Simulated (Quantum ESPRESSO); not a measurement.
# MnSb: which magnetic order is lowest, part 2 of 2

Wanted: the moments of MnSb and the energy of each order that was tried.

Quantum ESPRESSO 7.5; PBE; plane waves with GBRV 1.5 PBE potentials, no spin-orbit coupling.

So far, absolute magnetization (μB): step 2 (start 1: ferro ++) 7.64; step 3 (antiferromagnetic, Kohn–Sham states 39, start moments [3.5 …) 7.36.

**4. Run 3 (antiferro q=(0,1/2,0) +−+−)**

The cell is doubled to 8 atoms to hold this order. The wavevector q is in fractions of the reciprocal vectors of the crystal's primitive cell, as the cells of these inputs are built from it; moments change sign between cells as cos(2π q·R).

Input file pw.in:

```
&CONTROL
  calculation = 'scf'
  prefix = 'pwscf'
  outdir = './tmp'
  pseudo_dir = './pseudo'
  disk_io = 'nowf'
/
&SYSTEM
  ibrav = 0
  celldm(1) = 8
  nat = 8
  ntyp = 3
  ecutwfc = 40
  ecutrho = 280
  nbnd = 74
  occupations = 'smearing'
  smearing = 'fd'
  degauss = 0.00367493
  nspin = 2
  starting_magnetization(1) = 0.2333
  starting_magnetization(2) = -0.2333
  starting_magnetization(3) = 0
/
&ELECTRONS
  conv_thr = 1.6d-08
  electron_maxstep = 150
  mixing_beta = 0.3
/
ATOMIC_SPECIES
Mn1    54.9380 mn_pbe_v1.5.uspp.F.UPF
Mn2    54.9380 mn_pbe_v1.5.uspp.F.UPF
Sb    121.7600 sb_pbe_v1.4.uspp.F.UPF
CELL_PARAMETERS alat
   0.9779332694938    0.0000000000000    0.0000000000000
  -0.9779332694938    1.6938301091906    0.0000000000000
   0.0000000000000    0.0000000000000    1.3676892826979
ATOMIC_POSITIONS crystal
Mn1     0.0000000000    0.0000000000    0.0000000000
Mn2     0.0000000000    0.5000000000    0.0000000000
Mn1     0.0000000000    0.0000000000    0.5000000000
Mn2     0.0000000000    0.5000000000    0.5000000000
Sb      0.3333333333    0.3333333334    0.2500000000
Sb      0.3333333333    0.8333333333    0.2500000000
Sb      0.6666666667    0.1666666666    0.7500000000
Sb      0.6666666667    0.6666666666    0.7500000000
K_POINTS automatic
8 4 8 0 0 0
```

Command:

```bash
$ OMP_NUM_THREADS=1 mpirun -n 4 pw.x -nk 4 -in pw.in > pw.out
```

The program printed:

```text
     [... lines left out ...]
Program PWSCF v.7.5 starts
     [... lines left out ...]
     number of atoms/cell      =            8
     [... lines left out ...]
     number of electrons       =       120.00
     number of Kohn-Sham states=           74
     kinetic-energy cutoff     =      40.0000  Ry
     charge density cutoff     =     280.0000  Ry
     scf convergence threshold =      1.6E-08
     [... lines left out ...]
      8 Sym. Ops., with inversion, found ( 4 have fractional translation)
     [... lines left out ...]
     number of k points=    65  Fermi-Dirac smearing, width (Ry)=  0.0037
     [... lines left out ...]
     iteration # 17     ecut=    40.00 Ry     beta= 0.30
     [... lines left out ...]
     Magnetic moment per site  (integrated on atomic sphere of radius R)
     atom   1 (R=0.272)  charge= 13.7225  magn=  3.2788
     atom   2 (R=0.272)  charge= 13.7225  magn= -3.2787
     atom   3 (R=0.272)  charge= 13.7225  magn=  3.2788
     atom   4 (R=0.272)  charge= 13.7225  magn= -3.2787
     atom   5 (R=0.272)  charge= 12.4639  magn=  0.0333
     atom   6 (R=0.272)  charge= 12.4639  magn= -0.0333
     atom   7 (R=0.272)  charge= 12.4639  magn= -0.0333
     atom   8 (R=0.272)  charge= 12.4639  magn=  0.0333
     [... lines left out ...]
     the Fermi energy is    12.0575 ev
!    total energy              =   -1584.61859697 Ry
     estimated scf accuracy    <          1.3E-09 Ry
     smearing contrib. (-TS)   =      -0.00321602 Ry
     [... lines left out ...]
     total magnetization       =     0.00 Bohr mag/cell
     absolute magnetization    =    14.24 Bohr mag/cell
     convergence has been achieved in  17 iterations
```

Run time: 5.8 min. Hardware: 4 MPI ranks of Intel Xeon 6975P-C (Granite Rapids), shared host; peak memory 1.5 GiB; 23 min of CPU time.

Spin moment in the atom's sphere by atom:

| atom | spin moment in the atom's sphere (μB) |
| --- | --- |
| Mn1 | 3.28 |
| Mn2 | -3.28 |
| Mn3 | 3.28 |
| Mn4 | -3.28 |
| Sb5 | 0.03 |
| Sb6 | -0.03 |
| Sb7 | -0.03 |
| Sb8 | 0.03 |

Read from the output:

```
smearing term TS       : 0.04376 eV
magnetization          : 0 μB
absolute magnetization : 14.24 μB
final state            : antiferromagnetic
```

**5. Run 4, typed as antiferro q=(0,0,1/2) +−+−**

The cell is doubled to 8 atoms to hold this order.

Input file pw.in:

```
&CONTROL
  calculation = 'scf'
  prefix = 'pwscf'
  outdir = './tmp'
  pseudo_dir = './pseudo'
  disk_io = 'nowf'
/
&SYSTEM
  ibrav = 0
  celldm(1) = 8
  nat = 8
  ntyp = 3
  ecutwfc = 40
  ecutrho = 280
  nbnd = 74
  occupations = 'smearing'
  smearing = 'fd'
  degauss = 0.00367493
  nspin = 2
  starting_magnetization(1) = 0.2333
  starting_magnetization(2) = -0.2333
  starting_magnetization(3) = 0
/
&ELECTRONS
  conv_thr = 1.6d-08
  electron_maxstep = 150
  mixing_beta = 0.3
/
ATOMIC_SPECIES
Mn1    54.9380 mn_pbe_v1.5.uspp.F.UPF
Mn2    54.9380 mn_pbe_v1.5.uspp.F.UPF
Sb    121.7600 sb_pbe_v1.4.uspp.F.UPF
CELL_PARAMETERS alat
   0.9779332694938    0.0000000000000    0.0000000000000
  -0.4889666347469    0.8469150545953    0.0000000000000
   0.0000000000000    0.0000000000000    2.7353785653958
ATOMIC_POSITIONS crystal
Mn1     0.0000000000    0.0000000000    0.0000000000
Mn2     0.0000000000    0.0000000000    0.5000000000
Mn1     0.0000000000    0.0000000000    0.2500000000
Mn2     0.0000000000    0.0000000000    0.7500000000
Sb      0.3333333333    0.6666666667    0.1250000000
Sb      0.3333333333    0.6666666667    0.6250000000
Sb      0.6666666667    0.3333333333    0.3750000000
Sb      0.6666666667    0.3333333333    0.8750000000
K_POINTS automatic
8 8 4 0 0 0
```

The program printed:

```text
     [... lines left out ...]
Program PWSCF v.7.5 starts
     [... lines left out ...]
     number of atoms/cell      =            8
     [... lines left out ...]
     number of electrons       =       120.00
     number of Kohn-Sham states=           74
     kinetic-energy cutoff     =      40.0000  Ry
     charge density cutoff     =     280.0000  Ry
     scf convergence threshold =      1.6E-08
     [... lines left out ...]
     12 Sym. Ops. (no inversion) found ( 6 have fractional translation)
     [... lines left out ...]
     number of k points=    30  Fermi-Dirac smearing, width (Ry)=  0.0037
     [... lines left out ...]
     iteration # 18     ecut=    40.00 Ry     beta= 0.30
     [... lines left out ...]
     Magnetic moment per site  (integrated on atomic sphere of radius R)
     atom   1 (R=0.272)  charge= 13.7127  magn=  3.4076
     atom   2 (R=0.272)  charge= 13.7126  magn= -3.4074
     atom   3 (R=0.272)  charge= 13.7127  magn=  3.4076
     atom   4 (R=0.272)  charge= 13.7126  magn= -3.4074
     atom   5 (R=0.272)  charge= 12.4632  magn= -0.1244
     atom   6 (R=0.272)  charge= 12.4632  magn=  0.1244
     atom   7 (R=0.272)  charge= 12.4784  magn= -0.0000
     atom   8 (R=0.272)  charge= 12.4784  magn= -0.0000
     [... lines left out ...]
     the Fermi energy is    12.2179 ev
!    total energy              =   -1584.63152309 Ry
     estimated scf accuracy    <          4.4E-09 Ry
     smearing contrib. (-TS)   =      -0.00363099 Ry
     [... lines left out ...]
     total magnetization       =     0.00 Bohr mag/cell
     absolute magnetization    =    14.96 Bohr mag/cell
     convergence has been achieved in  18 iterations
```

Wall time 3.1 min (4 MPI ranks); peak memory 1 GiB.

Read from the output:

```yaml
smearing_term_ts: 0.04940 eV
magnetization: 0 μB
absolute_magnetization: 14.96 μB
final_state: antiferromagnetic
largest_moment: 3.408 μB
```

**6. Start 5: antiferro q=(0,1/2,1/2) +−+−**

This order needs a doubled cell of 8 atoms.

Input file pw.in:

```
&CONTROL
  calculation = 'scf'
  prefix = 'pwscf'
  outdir = './tmp'
  pseudo_dir = './pseudo'
  disk_io = 'nowf'
/
&SYSTEM
  ibrav = 0
  celldm(1) = 8
  nat = 8
  ntyp = 3
  ecutwfc = 40
  ecutrho = 280
  nbnd = 74
  occupations = 'smearing'
  smearing = 'fd'
  degauss = 0.00367493
  nspin = 2
  starting_magnetization(1) = 0.2333
  starting_magnetization(2) = -0.2333
  starting_magnetization(3) = 0
/
&ELECTRONS
  conv_thr = 1.6d-08
  electron_maxstep = 150
  mixing_beta = 0.3
/
ATOMIC_SPECIES
Mn1    54.9380 mn_pbe_v1.5.uspp.F.UPF
Mn2    54.9380 mn_pbe_v1.5.uspp.F.UPF
Sb    121.7600 sb_pbe_v1.4.uspp.F.UPF
CELL_PARAMETERS alat
   0.9779332694938    0.0000000000000    0.0000000000000
  -0.9779332694938    1.6938301091906    0.0000000000000
  -0.4889666347469    0.8469150545953    1.3676892826979
ATOMIC_POSITIONS crystal
Mn1     0.0000000000    0.0000000000    0.0000000000
Mn2     0.0000000000    0.5000000000    0.0000000000
Mn1     0.0000000000    0.7500000000    0.5000000000
Mn2     0.0000000000    0.2500000000    0.5000000000
Sb      0.3333333333    0.2083333333    0.2500000000
Sb      0.3333333333    0.7083333333    0.2500000000
Sb      0.6666666667    0.7916666666    0.7500000000
Sb      0.6666666667    0.2916666666    0.7500000000
K_POINTS automatic
8 4 8 0 0 0
```

The program printed:

```text
     [... lines left out ...]
Program PWSCF v.7.5 starts
     [... lines left out ...]
     number of atoms/cell      =            8
     [... lines left out ...]
     number of electrons       =       120.00
     number of Kohn-Sham states=           74
     kinetic-energy cutoff     =      40.0000  Ry
     charge density cutoff     =     280.0000  Ry
     scf convergence threshold =      1.6E-08
     [... lines left out ...]
      4 Sym. Ops. (no inversion) found ( 2 have fractional translation)
     [... lines left out ...]
     number of k points=    55  Fermi-Dirac smearing, width (Ry)=  0.0037
     [... lines left out ...]
     iteration # 16     ecut=    40.00 Ry     beta= 0.30
     [... lines left out ...]
     Magnetic moment per site  (integrated on atomic sphere of radius R)
     atom   1 (R=0.272)  charge= 13.7154  magn=  3.3718
     atom   2 (R=0.272)  charge= 13.7154  magn= -3.3717
     atom   3 (R=0.272)  charge= 13.7154  magn=  3.3717
     atom   4 (R=0.272)  charge= 13.7155  magn= -3.3716
     atom   5 (R=0.272)  charge= 12.4714  magn=  0.0395
     atom   6 (R=0.272)  charge= 12.4714  magn= -0.0395
     atom   7 (R=0.272)  charge= 12.4790  magn= -0.0000
     atom   8 (R=0.272)  charge= 12.4790  magn= -0.0000
     [... lines left out ...]
     the Fermi energy is    12.1158 ev
!    total energy              =   -1584.61256482 Ry
     estimated scf accuracy    <          4.7E-09 Ry
     smearing contrib. (-TS)   =      -0.00359050 Ry
     [... lines left out ...]
     total magnetization       =     0.00 Bohr mag/cell
     absolute magnetization    =    14.65 Bohr mag/cell
     convergence has been achieved in  16 iterations
```

Run time: 4.5 min. Hardware: 4 MPI ranks; peak memory 1.4 GiB.

Numbers from this step:

| Quantity | Value |
| --- | --- |
| smearing term TS | 0.04885 eV |
| magnetization | 0 μB |
| absolute magnetization | 14.65 μB |
| final state | antiferromagnetic |
| largest moment | 3.372 μB |

**7. Run 6, typed as antiferro q=(0,1/2,0) +−−+**

The cell is doubled to 8 atoms to hold this order.

pw.in, as its differences from that of step 6:

```diff
@@ -35,3 +35,3 @@
   -0.9779332694938    1.6938301091906    0.0000000000000
-  -0.4889666347469    0.8469150545953    1.3676892826979
+   0.0000000000000    0.0000000000000    1.3676892826979
 ATOMIC_POSITIONS crystal
@@ -39,8 +39,8 @@
 Mn2     0.0000000000    0.5000000000    0.0000000000
-Mn1     0.0000000000    0.7500000000    0.5000000000
-Mn2     0.0000000000    0.2500000000    0.5000000000
-Sb      0.3333333333    0.2083333333    0.2500000000
-Sb      0.3333333333    0.7083333333    0.2500000000
-Sb      0.6666666667    0.7916666666    0.7500000000
-Sb      0.6666666667    0.2916666666    0.7500000000
+Mn2     0.0000000000    0.0000000000    0.5000000000
+Mn1     0.0000000000    0.5000000000    0.5000000000
+Sb      0.3333333333    0.3333333334    0.2500000000
+Sb      0.3333333333    0.8333333333    0.2500000000
+Sb      0.6666666667    0.1666666666    0.7500000000
+Sb      0.6666666667    0.6666666666    0.7500000000
 K_POINTS automatic
```

The program printed:

```text
     [... lines left out ...]
Program PWSCF v.7.5 starts
     [... lines left out ...]
     number of atoms/cell      =            8
     [... lines left out ...]
     number of electrons       =       120.00
     number of Kohn-Sham states=           74
     kinetic-energy cutoff     =      40.0000  Ry
     charge density cutoff     =     280.0000  Ry
     scf convergence threshold =      1.6E-08
     [... lines left out ...]
      8 Sym. Ops., with inversion, found ( 4 have fractional translation)
     [... lines left out ...]
     number of k points=    65  Fermi-Dirac smearing, width (Ry)=  0.0037
     [... lines left out ...]
     iteration # 15     ecut=    40.00 Ry     beta= 0.30
     [... lines left out ...]
     Magnetic moment per site  (integrated on atomic sphere of radius R)
     atom   1 (R=0.272)  charge= 13.7124  magn=  3.4406
     atom   2 (R=0.272)  charge= 13.7123  magn= -3.4407
     atom   3 (R=0.272)  charge= 13.7123  magn= -3.4407
     atom   4 (R=0.272)  charge= 13.7124  magn=  3.4406
     atom   5 (R=0.272)  charge= 12.4815  magn=  0.0000
     atom   6 (R=0.272)  charge= 12.4815  magn=  0.0000
     atom   7 (R=0.272)  charge= 12.4815  magn=  0.0000
     atom   8 (R=0.272)  charge= 12.4815  magn=  0.0000
     [... lines left out ...]
     the Fermi energy is    12.1940 ev
!    total energy              =   -1584.61707241 Ry
     estimated scf accuracy    <          5.1E-09 Ry
     smearing contrib. (-TS)   =      -0.00324747 Ry
     [... lines left out ...]
     total magnetization       =    -0.00 Bohr mag/cell
     absolute magnetization    =    15.00 Bohr mag/cell
     convergence has been achieved in  15 iterations
```

Run time: 3.5 min. Hardware: 4 MPI ranks; peak memory 1.4 GiB; 14 min of CPU time.

Numbers from this step:

```
smearing term TS       : 0.04418 eV
magnetization          : 0 μB
absolute magnetization : 15.00 μB
final state            : antiferromagnetic
largest moment         : 3.441 μB
```

**8. Run 7 (no spin polarisation)**

Input file pw.in:

```
&CONTROL
  calculation = 'scf'
  prefix = 'pwscf'
  outdir = './tmp'
  pseudo_dir = './pseudo'
  disk_io = 'nowf'
/
&SYSTEM
  ibrav = 0
  celldm(1) = 8
  nat = 4
  ntyp = 2
  ecutwfc = 40
  ecutrho = 280
  nbnd = 39
  occupations = 'smearing'
  smearing = 'fd'
  degauss = 0.00367493
/
&ELECTRONS
  conv_thr = 8d-09
  electron_maxstep = 150
  mixing_beta = 0.3
/
ATOMIC_SPECIES
Mn     54.9380 mn_pbe_v1.5.uspp.F.UPF
Sb    121.7600 sb_pbe_v1.4.uspp.F.UPF
CELL_PARAMETERS alat
   0.9779332694938    0.0000000000000    0.0000000000000
  -0.4889666347469    0.8469150545953    0.0000000000000
   0.0000000000000    0.0000000000000    1.3676892826979
ATOMIC_POSITIONS crystal
Mn      0.0000000000    0.0000000000    0.0000000000
Mn      0.0000000000    0.0000000000    0.5000000000
Sb      0.3333333333    0.6666666667    0.2500000000
Sb      0.6666666667    0.3333333333    0.7500000000
K_POINTS automatic
8 8 8 0 0 0
```

The program printed:

```text
     [... lines left out ...]
Program PWSCF v.7.5 starts
     [... lines left out ...]
     number of atoms/cell      =            4
     [... lines left out ...]
     number of electrons       =        60.00
     number of Kohn-Sham states=           39
     kinetic-energy cutoff     =      40.0000  Ry
     charge density cutoff     =     280.0000  Ry
     scf convergence threshold =      8.0E-09
     [... lines left out ...]
     24 Sym. Ops., with inversion, found (12 have fractional translation)
     [... lines left out ...]
     number of k points=    50  Fermi-Dirac smearing, width (Ry)=  0.0037
     [... lines left out ...]
     iteration # 12     ecut=    40.00 Ry     beta= 0.30
     [... lines left out ...]
     the Fermi energy is    11.6808 ev
!    total energy              =    -792.17196692 Ry
     estimated scf accuracy    <          2.7E-09 Ry
     smearing contrib. (-TS)   =      -0.00690278 Ry
     [... lines left out ...]
     convergence has been achieved in  12 iterations
```

It took 16 s on 4 MPI ranks; peak memory 0.49 GiB; 65 s of CPU time.

This step gave:

```
smearing term TS : 0.09392 eV
final state      : non-magnetic (no spin polarisation)
```

**9. Ranking**

An order is kept where moments of 0.15 μB or more survive with the typed signs; meshes match where a doubled cell samples the same k points as the first cell.

Orders:

| start | final state | typed order kept | energy over the lowest (meV a seeded atom) | largest site moment (μB) | net moment (μB a cell of the first run) | mesh matched | CPU time (s) |
| --- | --- | --- | --- | --- | --- | --- | --- |
| ferro ++ | ferromagnetic | yes | 0 | 3.455 | 6.735 | yes | 178.5 |
| antiferro +- | antiferromagnetic | yes | 114 | 3.401 | 0 | yes | 252.4 |
| antiferro q=(0,1/2,0) +-+- | antiferromagnetic | yes | 93.46 | 3.279 | 0 | yes | 1399 |
| antiferro q=(0,0,1/2) +-+- | antiferromagnetic | yes | 49.5 | 3.408 | 0 | yes | 739.8 |
| antiferro q=(0,1/2,1/2) +-+- | antiferromagnetic | yes | 114 | 3.372 | 0 | yes | 1075 |
| antiferro q=(0,1/2,0) +--+ | antiferromagnetic | yes | 98.65 | 3.441 | 0 | yes | 829.1 |
| no spin polarisation | non-magnetic | - | 1028 | 0 | 0 | yes | 64.97 |

**10. Results**

* lowest state found: ferromagnetic (from ferro ++)
* largest site moment: 3.45 μB
* next state with moments: antiferromagnetic, 49.5 meV a seeded atom higher
* state without moments: 1028 meV a seeded atom higher

What this shows: Forming the moments gains more than four times the spread of the orders, as local moments do. Only these 7 starts were compared; other wavevectors, canted and longer-period orders were not.

[Logs and program files are shortened in this print: banners, set-up blocks, solver, clock and traceback lines can be left out without a mark of their own.]

[Logs are printed without paths, hosts, clocks, repeated set-up lines and the standing remarks that a program may print on its own settings, such as how far it seeks lower states.]

[Hosts, paths, dates, database ids (printed as entryN), source tags and the programs' standing remarks are cut or masked in the printed files.]

[Where a cell is said to come from a database of computed structures, the database is the Materials Project.]
